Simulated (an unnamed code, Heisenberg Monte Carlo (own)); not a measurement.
**From J_ij to an ordering temperature, by hand: EuCuAs**

Given the computed couplings of EuCuAs, work out by hand what they imply, and check the program's own numbers.

Calculated with the unnamed code; PBEsol with U = 6 eV on Eu f; plane-wave spin-polarised DFT, collinear, default PAW files, exchange couplings from one run's states.

In doubt: couplings from runs with rigid moments are approximate, which bears on exchange couplings and what follows from them.

## 1. Set-up

Symmetry: P6_3/mmc, No. 194, hexagonal system. The conventional cell has a = 4.199 Å, b = 4.199 Å, c = 8.334 Å, α = 90.00°, β = 90.00°, γ = 120.00°. Nearest to Eu lie 6 As at 3.20 Å and 6 Cu at 3.20 Å. Nearest to Cu lie 3 As at 2.42 Å and 6 Eu at 3.20 Å. As has 3 Cu at 2.42 Å and 6 Eu at 3.20 Å nearest. Farther neighbours are not listed.

Structure file:

```cif
data_structure
_symmetry_space_group_name_H-M 'P6_3/mmc'
_symmetry_Int_Tables_number 194
_cell_length_a 4.1988
_cell_length_b 4.1988
_cell_length_c 8.3340
_cell_angle_alpha 90.000
_cell_angle_beta 90.000
_cell_angle_gamma 120.000
_cell_volume 127.24
loop_
_atom_site_label
_atom_site_type_symbol
_atom_site_symmetry_multiplicity
_atom_site_Wyckoff_symbol
_atom_site_fract_x
_atom_site_fract_y
_atom_site_fract_z
_atom_site_occupancy
Eu1 Eu 2 a 0.00000 0.00000 0.50000 1
Cu1 Cu 2 d 0.66667 0.33333 0.25000 1
As1 As 2 c 0.33333 0.66667 0.25000 1
```

## 2. Given

Input file input.yaml:

```yaml
crystal:
  lattice:
    - [4.1987926088, 0.0, 0.0]
    - [-2.0993963044, 3.6362610644, 0.0]
    - [0.0, 0.0, 8.33399635]
  atoms:
    - { symbol: Eu, position: [0.0, 0.0, 0.5], spin: 6.9 }
    - { symbol: Eu, position: [0.0, 0.0, 0.0], spin: 6.9 }
    - { symbol: Cu, position: [0.66666667, 0.33333333, 0.25] }
    - { symbol: Cu, position: [0.33333333, 0.66666667, 0.75] }
    - { symbol: As, position: [0.33333333, 0.66666667, 0.25] }
    - { symbol: As, position: [0.66666667, 0.33333333, 0.75] }
magnetization:
  spin_polarized: true
kpoints:
  mp_grid: { grid: [10, 10, 4] }
  band_path:
    path:
      - [0.0, 0.0, 0.0]
      - [0.5, 0.0, 0.0]
      - [0.3333333333, 0.3333333333, 0.0]
      - [0.0, 0.0, 0.0]
      - [0.0, 0.0, 0.5]
      - [0.5, 0.0, 0.5]
      - [0.3333333333, 0.3333333333, 0.5]
    npoints: 11
hamiltonian:
  xc: pbesol
  hubbard: { sites: [{ species: Eu, l: f, u_eff: 6.0 }] }
scf:
  occupations: { method: fermi_dirac, width: 0.1 }
  lower_state_search: "off"
output:
  write_bands: true
  eigenstates:
    nscf_kmesh: { grid: [10, 10, 6] }
    top_band: c153
    exchange_couplings: { magnetic: [{ species: Eu }] }
checkpoint:
  read: ground.run
```

Command:

```
> dft run input.yaml --threads 8 --pin off --max-ram 15360MiB --backend cpu --events-out ev --progress --plain --runs-dir out
```

Numbers of over 12 decimals in the logs are rounded to 6 here.

Log:

```text
[...]
k-point 1 ↑: bands = [... 47 lower, 10.7772, 10.7877, 10.7891, 10.7891, 10.7989, 10.7996, 11.4062, 12.2089, ... 15 higher]
  k-point 2 ↑: bands = [... 47 lower, 10.7815, 10.7815, 10.7815, 10.7992, 10.7992, 10.9386, 10.9386, 12.5756, ... 15 higher]
  k-point 41 ↓: bands = [... 47 lower, 16.5521, 17.3967, 17.3967, 17.5096, 17.5096, 18.4676, 18.4676, 18.9848, ... 15 higher]
Occupation matrices written to <dir>
[key lines of the parts left out:]
SCF converged after 2 iterations
Magnetization: 14.0547 μB (58.0273 up, 43.9727 down)
Free energy (F): -40136.989915 eV
Fermi energy:    12.652044 eV
```

The job ended after 8.4 min (8 threads of Intel Xeon Platinum 8259CL at 2.50GHz (Skylake/Cascade Lake), shared host; peak memory 5.7 GiB; 66 min of CPU time).

This run about the ferromagnetic state, at constrained moments, gave the couplings below. The convention is E = −Σ J_ij e_i·e_j over ordered pairs of unit vectors, so every pair counts twice and J > 0 favours parallel moments. The Eu atoms that carry the moments see the same couplings, so one of them stands for all; s is +1 for neighbours whose moment is parallel in this state and −1 for opposed ones.

| distance (Å) | neighbours z | s | J (meV) |
| --- | --- | --- | --- |
| 4.17 | 2 | +1 | 0.361 |
| 4.20 | 6 | +1 | 0.547 |
| 5.92 | 12 | +1 | 0.00416 |
| 7.27 | 6 | +1 | -0.0178 |
| 8.33 | 2 | +1 | 0.0205 |
| 8.38 | 12 | +1 | 0.0614 |
| 8.40 | 6 | +1 | 0.037 |

Shells beyond 8.40 Å are left out: from this cut on the running sum stays, over the next shells, within 2.5 % of the sum out to 11.8 Å, so closeness to the program's value is partly built in; the exercise shows the formula.

## 3. Mean-field temperature

Replace the neighbours of one spin by their thermal mean, ⟨e_j⟩ = s_j m ẑ. Since each pair enters the energy twice, the spin feels E = −h e_z with h = 2 J₀ m and J₀ = Σ z s J. A classical unit vector in this field has m = L(h/k_BT), and the Langevin function starts as L(x) ≈ x/3. A solution with m ≠ 0 first appears where 2 J₀/(3 k_BT) = 1.

| distance (Å) | z × s × J | term (meV) | running J₀ (meV) | 2 J₀/3k_B (K) |
| --- | --- | --- | --- | --- |
| 4.17 | 2 × (+1) × (0.361) | 0.722 | 0.722 | 5.59 |
| 4.20 | 6 × (+1) × (0.547) | 3.28 | 4.00 | 31.0 |
| 5.92 | 12 × (+1) × (0.00416) | 0.0499 | 4.05 | 31.4 |
| 7.27 | 6 × (+1) × (-0.0178) | -0.107 | 3.95 | 30.5 |
| 8.33 | 2 × (+1) × (0.0205) | 0.041 | 3.99 | 30.9 |
| 8.38 | 12 × (+1) × (0.0614) | 0.737 | 4.72 | 36.6 |
| 8.40 | 6 × (+1) × (0.037) | 0.222 | 4.95 | 38.3 |

With k_B = 0.08617 meV/K: T = 2 × 4.947 / (3 × 0.08617) = 38.3 K. The program, summing all shells, gives 38.9 K.

## 4. Energies of other orders

The energy of a collinear order is −Σ z s J a spin, with the signs s of that order. Summed by program over every pair out to 11.8 Å, against the free energies of self-consistent runs at a smearing of 0.1 eV (meV a magnetic atom, above «ferro ++»; q in fractions of the reciprocal vectors of the smallest cell):

| typed order | from the couplings | self-consistent | largest moment (μB) |
| --- | --- | --- | --- |
| antiferro q=(0,0,1/2) +−+− | 1.54 | 1.57 | 6.91 |
| antiferro +− | 3.15 | 3.26 | 6.91 |
| antiferro q=(0,1/2,0) +−+− | 5.32 | 5.56 | 6.90 |
| antiferro q=(0,1/2,0) +−−+ | 6.37 | 6.49 | 6.90 |

## 5. What came out

```
J₀ from the table                     : 4.95 meV
mean-field temperature by hand        : 38.3 K
mean-field temperature of the program : 38.9 K
```

What this shows: The table gives J₀ = 4.95 meV and a mean-field temperature of 38.3 K, 1.6 % from the program's value. Summed by distance, the neighbours at 4.20 Å support the order most, with 3.28 meV. The couplings miss the energies of the other orders by up to 4 %; leaving out the last 1 Å of pairs moves the sums by up to 0.153 meV. Fluctuations lower the estimate: 30.7 K by Tyablikov, 29.5 K by Monte Carlo (own code), smoothed heat-capacity peak and 32.5 K by its susceptibility peak, against 38.9 K in mean field. The measured 14.5 K (Neel temperature of Eu helical order; “Weyl metallic state induced by helical magnetic order” (2023, arxiv:2305.00295)) is not set against the computed temperatures: the state computed is of another kind than the measured one, or its couplings lead away from it.

**Limits.** In sibling runs with other settings (the Hubbard U, the kind of rotation and the functional; 1 of 3 at rigid moments) the mean-field temperature, where this order stays the lowest by its couplings, runs from 30.2 to 191 K. This exercise is set only for crystals whose listed pairs give the program's mean-field value within 4 %, so that agreement is no test of the method. Temperatures are for classical spins of fixed length. Couplings of f moments are uncertain: rigid ones can be several times the constrained ones, and both can miss. The cell is a computed entry of a database, at its computed volume; whether it is the phase that this substance takes at low temperature was not checked, so the results belong to this structure alone. The program's own search for lower states was off in the run that this rests on. The 4f shell is half filled, so it carries no orbital moment to first order.

[Logs and program files are shortened in this print: banners, set-up blocks, solver, clock and traceback lines can be left out without a mark of their own.]

[Logs are printed without paths, hosts, clocks, repeated set-up lines and the standing remarks that a program may print on its own settings, such as how far it seeks lower states.]

[Hosts, paths, dates, database ids (printed as entryN), source tags and the programs' standing remarks are cut or masked in the printed files.]

[Where a cell is said to come from a database of computed structures, the database is the Materials Project.]
